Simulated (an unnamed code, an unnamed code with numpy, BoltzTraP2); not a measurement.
# BN: band edges, effective masses and transport, part 2 of 3

Wanted: the gap, valleys, effective masses and constant-relaxation-time transport of BN.

unnamed code; DFT PBEsol, scalar-relativistic, plane waves, PAW.

So far, gap on the ground-state mesh (eV): step 2 (a first look on a coarse mesh) 4.32; step 3 (k-mesh 12×12×4, smearing width 0.02 eV) 4.19.

The database entry behind the starting cell differs from later determinations by our own check (about 0.3 % short, minor phase), so it need not match the best structure at ambient conditions.

## (5) Locating the extrema

An extremum need not lie on a mesh point. Small steps around each candidate give slope and curvature, and a Newton step moves towards the true extremum.

Contents of input.yaml:

```yaml
crystal:
  lattice:
    - [2.4982398241, 0.0, 0.0]
    - [-1.249119912, 2.1635391524, 0.0]
    - [0.0, 0.0, 6.6357]
  atoms:
    - { symbol: B, position: [0.3333333333, 0.6666666667, 0.25] }
    - { symbol: B, position: [0.6666666667, 0.3333333333, 0.75] }
    - { symbol: "N", position: [0.3333333333, 0.6666666667, 0.75] }
    - { symbol: "N", position: [0.6666666667, 0.3333333333, 0.25] }
kpoints:
  mp_grid: { grid: [12, 12, 4] }
hamiltonian:
  xc: pbesol
scf:
  occupations: { method: gaussian, width: 0.01 }
  n_extra_bands: 10
output:
  eigenvalues: true
  eigenstates:
    kpoints:
      - [0.3, 0.3, 0.0]
      - [0.318824237, 0.290587881, 0.0]
      - [0.3, 0.316302268, 0.0]
      - [0.3, 0.3, 0.05]
      - [0.313310746, 0.304872071, 0.0]
      - [0.313310746, 0.281817183, 0.0]
      - [0.313310746, 0.293344627, 0.035355339]
      - [0.313310746, 0.293344627, -0.035355339]
      - [0.3, 0.311527444, 0.035355339]
      - [0.3, 0.311527444, -0.035355339]
      - [0.281175763, 0.309412119, 0.0]
      - [0.3, 0.283697732, 0.0]
      - [0.3, 0.3, -0.05]
      - [0.286689254, 0.295127929, 0.0]
      - [0.286689254, 0.318182817, 0.0]
      - [0.286689254, 0.306655373, -0.035355339]
      - [0.286689254, 0.306655373, 0.035355339]
      - [0.3, 0.288472556, -0.035355339]
      - [0.3, 0.288472556, 0.035355339]
checkpoint:
  read: start.run
  write: ck
  compress: false
  write_wavefunctions: false
  write_every: 100000
```

On the command line:

```console
dft run input.yaml --threads 4 --pin off --max-ram 9216MiB --backend cpu --events-out ev --progress --plain --runs-dir out
```

Numbers of over 12 decimals in the logs are rounded to 6 here.

The log of the run:

```text
[...]
Crystal: 4 atoms, lattice volume = 35.866 Å³
Basis set: ecut = 420 eV, 689 PW (Γ)
Bands: 18, of which v1, the nominal top of the filled ones, is band 8 counted from 1 (7 counted from 0)
Symmetry: 24 space group operations
[...]
k-points: 57 of 576
[...]
SCF iter   2: F=-1067.551881 eV  HF=-1067.551881 eV  |F-HF|=2.91e-10  |Δ(HF+E_count)|=   2.07e-9  Δρ=6.91e-7  dr2=9.40e-11  ethr=1.58e-12  ⟨swp⟩=4.1  Hψ=2852  notcnv=0
SCF 1 converged in 2 iterations: F = -1067.551881 eV  dr2 = 9.40e-11
[...]
SCF converged after 2 iterations
Free energy (F): -1067.551881 eV
[...]
Internal energy: -1067.551881 eV  (E = F + TS)
E sigma→0 (E₀):  -1067.551881 eV
Fermi energy:    6.800219 eV
[...]
--- Band table (eV; the first three rows and the last of 57) ---
  k-point 0: bands = [... 4 lower, 3.4084, 3.4084, 3.4462, 3.4462, 9.7676, 14.9144, 16.2895, 16.2895, ... 6 higher]
  k-point 1: bands = [... 4 lower, 3.4141, 3.4141, 3.4403, 3.4403, 10.4828, 14.0105, 16.3078, 16.3078, ... 6 higher]
  k-point 2: bands = [... 4 lower, 3.4268, 3.4268, 3.4268, 3.4268, 12.1806, 12.1806, 16.3516, 16.3516, ... 6 higher]
  k-point 56: bands = [... 4 lower, -2.4269, -2.4269, 4.7051, 4.7051, 9.3082, 9.3082, 16.4828, 16.4828, ... 6 higher]
```

It took 0.9 s on 4 threads of Intel Xeon Platinum 8259CL at 2.50GHz (Skylake/Cascade Lake), shared host; peak memory 0.35 GiB.

## (6) Locating the extrema

input.yaml, the sections that differ from step 5:

```yaml
output:
  eigenvalues: true
  eigenstates:
    kpoints:
      - [0.304615777, 0.304615777, 0.0]
      - [0.310890523, 0.301478404, 0.0]
      - [0.304615777, 0.310049866, 0.0]
      - [0.304615777, 0.304615777, 0.016666667]
      - [0.309052692, 0.306239801, 0.0]
      - [0.309052692, 0.298554838, 0.0]
      - [0.309052692, 0.302397319, 0.011785113]
      - [0.309052692, 0.302397319, -0.011785113]
      - [0.304615777, 0.308458258, 0.011785113]
      - [0.304615777, 0.308458258, -0.011785113]
      - [0.298341031, 0.30775315, 0.0]
      - [0.304615777, 0.299181688, 0.0]
      - [0.304615777, 0.304615777, -0.016666667]
      - [0.300178862, 0.302991753, 0.0]
      - [0.300178862, 0.310676716, 0.0]
      - [0.300178862, 0.306834235, -0.011785113]
      - [0.300178862, 0.306834235, 0.011785113]
      - [0.304615777, 0.300773296, -0.011785113]
      - [0.304615777, 0.300773296, 0.011785113]
# crystal, kpoints, hamiltonian, scf, checkpoint: as in step 5
```

The log of the run:

```text
[...]
Crystal: 4 atoms, lattice volume = 35.866 Å³
Basis set: ecut = 420 eV, 689 PW (Γ)
Bands: 18, of which v1, the nominal top of the filled ones, is band 8 counted from 1 (7 counted from 0)
Symmetry: 24 space group operations
[...]
k-points: 57 of 576
[...]
--- Band table (eV; the first three rows and the last of 57) ---
  k-point 0: bands = [... 4 lower, 3.4084, 3.4084, 3.4462, 3.4462, 9.7676, 14.9144, 16.2895, 16.2895, ... 6 higher]
  k-point 1: bands = [... 4 lower, 3.4141, 3.4141, 3.4403, 3.4403, 10.4828, 14.0105, 16.3078, 16.3078, ... 6 higher]
  k-point 2: bands = [... 4 lower, 3.4268, 3.4268, 3.4268, 3.4268, 12.1806, 12.1806, 16.3516, 16.3516, ... 6 higher]
  k-point 56: bands = [... 4 lower, -2.4269, -2.4269, 4.7051, 4.7051, 9.3082, 9.3082, 16.4828, 16.4828, ... 6 higher]
[key lines of the parts left out:]
SCF converged after 2 iterations
Free energy (F): -1067.551881 eV
Fermi energy:    6.800219 eV
```

Run time: 0.89 s. Hardware: 4 threads; peak memory 0.36 GiB.

## (7) Curvature at the band edges

The curvature is taken from levels at small steps around each extremum, in 13 directions and at two step lengths.

input.yaml, the sections that differ from step 6:

```yaml
output:
  eigenvalues: true
  eigenstates:
    kpoints:
      - [0.0, -0.5, 0.0]
      - [0.003180858, -0.501590429, 0.0]
      - [0.0, -0.497245296, 0.0]
      - [0.0, -0.5, 0.008448836]
      - [0.002249206, -0.499176733, 0.0]
      - [0.002249206, -0.503072473, 0.0]
      - [0.002249206, -0.501124603, 0.005974229]
      - [0.002249206, -0.501124603, -0.005974229]
      [... 257 more points cut here ...]
# crystal, kpoints, hamiltonian, scf, checkpoint: as in step 6
```

The log of the run:

```text
[...]
Crystal: 4 atoms, lattice volume = 35.866 Å³
Basis set: ecut = 420 eV, 689 PW (Γ)
Bands: 18, of which v1, the nominal top of the filled ones, is band 8 counted from 1 (7 counted from 0)
Symmetry: 24 space group operations
[...]
k-points: 57 of 576
[...]
SCF iter   2: F=-1067.551881 eV  HF=-1067.551881 eV  |F-HF|=2.91e-10  |Δ(HF+E_count)|=   2.07e-9  Δρ=6.91e-7  dr2=9.40e-11  ethr=1.58e-12  ⟨swp⟩=4.1  Hψ=2852  notcnv=0
SCF 1 converged in 2 iterations: F = -1067.551881 eV  dr2 = 9.40e-11
[...]
SCF converged after 2 iterations
Free energy (F): -1067.551881 eV
[...]
Internal energy: -1067.551881 eV  (E = F + TS)
E sigma→0 (E₀):  -1067.551881 eV
Fermi energy:    6.800219 eV
[...]
--- Band table (eV; the first three rows and the last of 57) ---
  k-point 0: bands = [... 4 lower, 3.4084, 3.4084, 3.4462, 3.4462, 9.7676, 14.9144, 16.2895, 16.2895, ... 6 higher]
  k-point 1: bands = [... 4 lower, 3.4141, 3.4141, 3.4403, 3.4403, 10.4828, 14.0105, 16.3078, 16.3078, ... 6 higher]
  k-point 2: bands = [... 4 lower, 3.4268, 3.4268, 3.4268, 3.4268, 12.1806, 12.1806, 16.3516, 16.3516, ... 6 higher]
  k-point 56: bands = [... 4 lower, -2.4269, -2.4269, 4.7051, 4.7051, 9.3082, 9.3082, 16.4828, 16.4828, ... 6 higher]
```

The job ended after 2.4 s (4 threads; peak memory 0.39 GiB).

Numbers from this step:

| Item | Value |
| --- | --- |
| gap | 4.141 eV |
| least direct gap at the extrema | 4.603 eV |

Principal masses from central differences at 0.008 and 0.03 1/Å; none where several bands meet, where no mass tensor could be fitted or where the gap at the point is too small for a parabola. Band extrema:

| band | point | k1 | k2 | k3 | valleys in the zone | degeneracy | E - E_VBM (eV) | direct gap there (eV) | m1 (m_e) | m2 (m_e) | m3 (m_e) | DOS mass of one valley (m_e) | conductivity mass (m_e) | non-parabolicity (1/eV) |
| --- | --- | --- | --- | --- | --- | --- | --- | --- | --- | --- | --- | --- | --- | --- |
| conduction | M | 0 | -0.5 | 0 | 3 | 1 | 4.141 | 4.626 | 0.257 | 2.22 | 2.93 | 1.19 | 0.64 | - |
| conduction | H | 0.3333 | 0.3333 | -0.5 | 2 | 2 | 4.554 | 4.603 | - | - | - | - | - | - |
| conduction | Γ | 0 | 0 | 0 | 1 | 1 | 5.013 | 6.321 | 0.279 | 0.858 | 0.858 | 0.59 | 0.507 | - |
| valence | Γ-K 0.91 | 0.3045 | 0.3045 | 0 | 6 | 1 | 0 | 4.715 | 0.534 | 2.77 | 5.75 | 2.04 | 1.25 | - |
| valence | H | 0.3333 | 0.3333 | -0.5 | 2 | 2 | -0.0492 | 4.603 | - | - | - | - | - | - |

Cartesian directions of the cell. Directional masses, by row:

| band | point | branch from the edge | offset from the edge (eV) | m along 100 (m_e) | m along 010 (m_e) | m along 001 (m_e) | m along 110 (m_e) | m along 101 (m_e) | m along 011 (m_e) | m along 111 (m_e) |
| --- | --- | --- | --- | --- | --- | --- | --- | --- | --- | --- |
| conduction | M | 1 | 0 | 2.21 | 0.258 | 3.11 | 0.462 | 2.57 | 0.469 | 0.637 |
| conduction | H | 1 | 0 | 0.937 | 0.933 | 1.48 | 0.937 | 3.18 | 3.24 | 2.42 |
| conduction | H | 2 | 0 | 0.937 | 0.933 | 1.48 | 0.937 | 0.694 | 0.695 | 0.678 |
| conduction | Γ | 1 | 0 | 0.858 | 0.858 | 0.279 | 0.858 | 0.421 | 0.421 | 0.507 |
| valence | Γ-K 0.91 | 1 | 0 | 1.36 | 0.67 | 5.66 | 0.564 | 2.2 | 1.2 | 0.807 |
| valence | H | 1 | 0 | 0.624 | 0.63 | 6.03 | 0.624 | 10.8 | 9.81 | 2.68 |
| valence | H | 2 | 0 | 0.624 | 0.63 | 6.03 | 0.624 | 0.605 | 0.603 | 0.531 |

Band alignment, in eV, zero at the valence-band maximum:

|  | energy (eV) |
| --- | --- |
| conduction M | 4.14 |
| conduction H | 4.55 |
| conduction H | 4.55 |
| conduction Γ | 5.01 |
| valence Γ-K 0.91 | 0.00 |
| valence H | -0.05 |
| valence H | -0.05 |

The refined gap is 4.141 eV, 49 meV under the value on the ground-state mesh, which misses an extremum.

## (8) Boltzmann transport at constant relaxation time

Boltzmann transport with one relaxation time: doping only moves the chemical potential, and τ drops out of the Seebeck and Hall coefficients.

This step: DFT PBEsol, scalar-relativistic, plane waves, PAW (unnamed code with numpy post-processing).

Numbers from this step:

```
hole density-of-states mass at 300 K     : 7.69 m_e, all valleys
electron density-of-states mass at 300 K : 2.44 m_e, all valleys; rough where light
gap used                                 : 4.141 eV
```

Rigid bands, constant relaxation time; rows that the mesh does not resolve are left out; y agrees with x. Transport, by row, the first 40 of 48 rows:

| T (K) | doping (cm^-3, + holes) | mu - E_VBM (eV) | S x (uV/K) | S z (uV/K) | sigma/tau x (1/(Ω m s)) | sigma/tau z (1/(Ω m s)) | kappa_e/tau x (W/(m K s)) | kappa_e/tau z (W/(m K s)) | S² sigma/tau x (W/(m K² s)) | S² sigma/tau z (W/(m K² s)) | R_H, B along z (cm³/C) | Lorenz number (1e-8 V²/K²) | conductivity mass (m_e) | minority/majority carriers | mean S with tau ~ 1/DOS (uV/K) |
| --- | --- | --- | --- | --- | --- | --- | --- | --- | --- | --- | --- | --- | --- | --- | --- |
| 300 | -1.00e21 | 4.289 | -68.4 | -74.1 | 5.86e19 | 1.29e19 | 4.00e14 | 9.70e13 | 2.74e11 | 7.10e10 | -0.00201 | 2.3 | 0.65 | 4.70e-73 | -42.4 |
| 300 | -3.00e20 | 4.199 | -132.3 | -140.2 | 1.81e19 | 3.86e18 | 1.11e14 | 2.33e13 | 3.17e11 | 7.59e10 | -0.00712 | 2.05 | 0.632 | 5.10e-71 | -100.3 |
| 300 | -1.00e20 | 4.152 | -212.6 | -226.9 | 6.13e18 | 1.22e18 | 3.50e13 | 7.02e12 | 2.77e11 | 6.29e10 | -0.0219 | 1.9 | 0.627 | 9.50e-70 | -175.9 |
| 300 | -3.00e19 | 4.114 | -311 | -327.2 | 1.85e18 | 3.57e17 | 1.02e13 | 2.03e12 | 1.79e11 | 3.82e10 | -0.0736 | 1.84 | 0.626 | 1.40e-68 | -271.5 |
| 300 | -1.00e19 | 4.084 | -404.2 | -420.8 | 6.17e17 | 1.18e17 | 3.36e12 | 6.69e11 | 1.01e11 | 2.09e10 | -0.221 | 1.82 | 0.625 | 1.30e-67 | -363.7 |
| 300 | -3.00e18 | 4.052 | -507.4 | -524.1 | 1.85e17 | 3.53e16 | 1.01e12 | 2.00e11 | 4.77e10 | 9.70e9 | -0.738 | 1.82 | 0.625 | 1.50e-66 | -466.5 |
| 300 | -1.00e18 | 4.023 | -601.9 | -618.6 | 6.17e16 | 1.18e16 | 3.35e11 | 6.66e10 | 2.24e10 | 4.50e9 | -2.21 | 1.82 | 0.625 | 1.40e-65 | -560.9 |
| 300 | -1.00e17 | 3.963 | -800.2 | -817 | 6.17e15 | 1.18e15 | 3.35e10 | 6.66e9 | 3.95e9 | 7.85e8 | -22.1 | 1.81 | 0.625 | 1.40e-63 | -759.2 |
| 300 | 1.00e17 | 0.2219 | 912 | 944.8 | 2.73e15 | 5.75e14 | 1.22e10 | 2.88e9 | 2.27e9 | 5.13e8 | 5.84 | 1.51 | 1.4 | 1.40e-63 | 914.5 |
| 300 | 1.00e18 | 0.1624 | 713.6 | 746.3 | 2.73e16 | 5.75e15 | 1.22e11 | 2.88e10 | 1.39e10 | 3.20e9 | 0.584 | 1.51 | 1.4 | 1.40e-65 | 716.1 |
| 300 | 3.00e18 | 0.1339 | 618.9 | 651.7 | 8.20e16 | 1.72e16 | 3.67e11 | 8.64e10 | 3.14e10 | 7.32e9 | 0.195 | 1.51 | 1.4 | 1.50e-66 | 621.5 |
| 300 | 1.00e19 | 0.1026 | 515.2 | 547.9 | 2.73e17 | 5.75e16 | 1.23e12 | 2.88e11 | 7.25e10 | 1.73e10 | 0.0588 | 1.51 | 1.4 | 1.40e-67 | 517.9 |
| 300 | 3.00e19 | 0.0738 | 420.7 | 453.2 | 8.18e17 | 1.73e17 | 3.69e12 | 8.68e11 | 1.45e11 | 3.55e10 | 0.0199 | 1.52 | 1.4 | 1.50e-68 | 423.8 |
| 300 | 1.00e20 | 0.0412 | 317.5 | 349.5 | 2.71e18 | 5.82e17 | 1.24e13 | 2.94e12 | 2.73e11 | 7.11e10 | 0.00633 | 1.54 | 1.41 | 1.30e-69 | 321.8 |
| 300 | 3.00e20 | 0.0083 | 224.5 | 254.8 | 7.98e18 | 1.79e18 | 3.84e13 | 9.16e12 | 4.02e11 | 1.16e11 | 0.00265 | 1.61 | 1.43 | 1.20e-70 | 232 |
| 300 | 1.00e21 | -0.0402 | 127.6 | 150.3 | 2.54e19 | 6.51e18 | 1.41e14 | 3.53e13 | 4.14e11 | 1.47e11 | 0.00207 | 1.85 | 1.47 | 5.50e-72 | 141.5 |
| 600 | -1.00e21 | 4.274 | -125.7 | -146.6 | 5.73e19 | 1.38e19 | 7.26e14 | 2.01e14 | 9.05e11 | 2.97e11 | -0.0019 | 2.14 | 0.658 | 1.40e-36 | -84.9 |
| 600 | -3.00e20 | 4.167 | -209.9 | -226.9 | 1.77e19 | 3.98e18 | 2.07e14 | 5.42e13 | 7.78e11 | 2.05e11 | -0.00677 | 1.99 | 0.645 | 3.70e-35 | -166 |
| 600 | -1.00e20 | 4.097 | -298.4 | -315.7 | 5.94e18 | 1.30e18 | 6.74e13 | 1.71e13 | 5.29e11 | 1.30e11 | -0.0207 | 1.92 | 0.641 | 4.30e-34 | -253.1 |
| 600 | -3.00e19 | 4.03 | -399.9 | -417.6 | 1.79e18 | 3.88e17 | 2.00e13 | 5.03e12 | 2.86e11 | 6.77e10 | -0.0693 | 1.89 | 0.64 | 5.30e-33 | -354 |
| 600 | -1.00e19 | 3.972 | -493.9 | -511.7 | 5.96e17 | 1.29e17 | 6.65e12 | 1.67e12 | 1.46e11 | 3.38e10 | -0.208 | 1.89 | 0.64 | 4.90e-32 | -447.9 |
| 600 | -3.00e18 | 3.909 | -597.5 | -615.3 | 1.79e17 | 3.87e16 | 1.99e12 | 4.99e11 | 6.39e10 | 1.46e10 | -0.695 | 1.88 | 0.639 | 5.50e-31 | -551.3 |
| 600 | -1.00e18 | 3.852 | -692.1 | -709.9 | 5.97e16 | 1.29e16 | 6.64e11 | 1.66e11 | 2.86e10 | 6.50e9 | -2.08 | 1.88 | 0.639 | 4.90e-30 | -645.9 |
| 600 | -1.00e17 | 3.733 | -890.5 | -908.3 | 5.97e15 | 1.29e15 | 6.64e10 | 1.66e10 | 4.73e9 | 1.06e9 | -20.9 | 1.88 | 0.639 | 4.90e-28 | -844.3 |
| 600 | 1.00e17 | 0.482 | 979.1 | 1000 | 2.64e15 | 6.90e14 | 2.49e10 | 6.69e9 | 2.53e9 | 6.90e8 | 36 | 1.58 | 1.42 | 4.90e-28 | 986.5 |
| 600 | 1.00e18 | 0.3629 | 780.7 | 801.6 | 2.64e16 | 6.90e15 | 2.49e11 | 6.69e10 | 1.61e10 | 4.43e9 | 3.6 | 1.58 | 1.42 | 4.90e-30 | 788 |
| 600 | 3.00e18 | 0.3061 | 686 | 706.9 | 7.92e16 | 2.07e16 | 7.48e11 | 2.01e11 | 3.73e10 | 1.03e10 | 1.2 | 1.58 | 1.42 | 5.50e-31 | 693.4 |
| 600 | 1.00e19 | 0.2437 | 582.3 | 603.1 | 2.64e17 | 6.90e16 | 2.49e12 | 6.70e11 | 8.95e10 | 2.51e10 | 0.361 | 1.58 | 1.42 | 4.90e-32 | 589.6 |
| 600 | 3.00e19 | 0.1864 | 487.7 | 508.4 | 7.92e17 | 2.07e17 | 7.50e12 | 2.02e12 | 1.88e11 | 5.36e10 | 0.121 | 1.58 | 1.42 | 5.40e-33 | 495 |
| 600 | 1.00e20 | 0.1226 | 384.1 | 404.4 | 2.64e18 | 6.95e17 | 2.52e13 | 6.79e12 | 3.89e11 | 1.14e11 | 0.0374 | 1.59 | 1.42 | 4.70e-34 | 391.5 |
| 600 | 3.00e20 | 0.0613 | 290 | 309.1 | 7.89e18 | 2.11e18 | 7.69e13 | 2.09e13 | 6.64e11 | 2.02e11 | 0.0134 | 1.63 | 1.42 | 4.80e-35 | 297.3 |
| 600 | 1.00e21 | -0.0182 | 188.6 | 203.5 | 2.63e19 | 7.40e18 | 2.74e14 | 7.73e13 | 9.35e11 | 3.06e11 | 0.00511 | 1.74 | 1.41 | 3.10e-36 | 194.2 |
| 900 | -1.00e21 | 4.245 | -171.6 | -196.4 | 5.52e19 | 1.45e19 | 1.01e15 | 2.86e14 | 1.63e12 | 5.59e11 | -0.00176 | 2.05 | 0.677 | 2.90e-24 | -119 |
| 900 | -3.00e20 | 4.117 | -262.8 | -287.5 | 1.70e19 | 4.19e18 | 2.97e14 | 8.35e13 | 1.18e12 | 3.46e11 | -0.00628 | 1.97 | 0.664 | 5.00e-23 | -209.8 |
| 900 | -1.00e20 | 4.021 | -353.7 | -378.4 | 5.72e18 | 1.38e18 | 9.81e13 | 2.74e13 | 7.15e11 | 1.98e11 | -0.0192 | 1.94 | 0.66 | 5.10e-22 | -300.3 |
| 900 | -3.00e19 | 3.924 | -456.1 | -480.8 | 1.72e18 | 4.12e17 | 2.93e13 | 8.17e12 | 3.58e11 | 9.53e10 | -0.0643 | 1.93 | 0.659 | 5.90e-21 | -402.6 |
| 900 | -1.00e19 | 3.838 | -550.4 | -575.1 | 5.74e17 | 1.37e17 | 9.76e12 | 2.72e12 | 1.74e11 | 4.54e10 | -0.193 | 1.92 | 0.658 | 5.40e-20 | -496.8 |
| 900 | -3.00e18 | 3.744 | -654 | -678.7 | 1.72e17 | 4.12e16 | 2.93e12 | 8.14e11 | 7.36e10 | 1.90e10 | -0.645 | 1.92 | 0.658 | 6.10e-19 | -600.4 |
| 900 | -1.00e18 | 3.659 | -748.6 | -773.3 | 5.74e16 | 1.37e16 | 9.75e11 | 2.71e11 | 3.22e10 | 8.20e9 | -1.94 | 1.92 | 0.658 | 5.50e-18 | -695.1 |
| 900 | -1.00e17 | 3.48 | -947 | -971.7 | 5.74e15 | 1.37e15 | 9.75e10 | 2.71e10 | 5.15e9 | 1.30e9 | -19.4 | 1.92 | 0.658 | 5.50e-16 | -893.5 |

Mean of the diagonal. Seebeck coefficient against p-type doping:

| p-type doping (cm^-3) | 300 K (μV/K) | 600 K (μV/K) | 900 K (μV/K) |
| --- | --- | --- | --- |
| 1.0e17 | 923 | 986 | 1022 |
| 1.0e18 | 724 | 788 | 824 |
| 3.0e18 | 630 | 693 | 729 |
| 1.0e19 | 526 | 589 | 625 |
| 3.0e19 | 432 | 495 | 531 |
| 1.0e20 | 328 | 391 | 427 |
| 3.0e20 | 235 | 296 | 332 |
| 1.0e21 | 135 | 194 | 229 |

The density of states has structure finer than the step of the table below, so its rows give means over 0.2 eV, whole bins alone (the curve runs from -1.5 to 5.62 eV). Peaks (eV: height): -0.06: 0.903, 4.66: 1.46.

Table of density of states by energy, zero at the valence-band maximum; means over each step:

| energy (eV) | density of states (states/eV/cell) |
| --- | --- |
| -1.4 | 1.53 |
| -1.2 | 1.05 |
| -1.0 | 1.06 |
| -0.8 | 1.06 |
| -0.6 | 1.13 |
| -0.4 | 0.934 |
| -0.2 | 0.727 |
| 0.0 | 0.406 |
| 0.2 | 0 |
| 0.4 | 0 |
| 0.6 | 0 |
| 0.8 | 0 |
| 1.0 | 0 |
| 1.2 | 0 |
| 1.4 | 0 |
| 1.6 | 0 |
| 1.8 | 0 |
| 2.0 | 0 |
| 2.2 | 0 |
| 2.4 | 0 |
| 2.6 | 0 |
| 2.8 | 0 |
| 3.0 | 0 |
| 3.2 | 0 |
| 3.4 | 0 |
| 3.6 | 0 |
| 3.8 | 0 |
| 4.0 | 0 |
| 4.2 | 0.191 |
| 4.4 | 0.507 |
| 4.6 | 1.23 |
| 4.8 | 1.13 |
| 5.0 | 1.05 |
| 5.2 | 1.08 |
| 5.4 | 1.11 |

Settings: bands on 30×30×10 points, 3354 star functions (5 a point), sums on 175×175×55; no shift of the gap.

The thermal density-of-states mass of electrons, 2.4 mₑ, agrees with 2.5 mₑ from the curvature and the valley count.

(Continued in part 3 of 3.)

[Launcher and loader lines and one remark on files are left out of these logs.]

[Logs are printed without paths, hosts, clocks, repeated set-up lines and the standing remarks that a program may print on its own settings, such as how far it seeks lower states.]

[Hosts, paths, dates, database ids (printed as entryN), source tags and the programs' standing remarks are cut or masked in the printed files.]
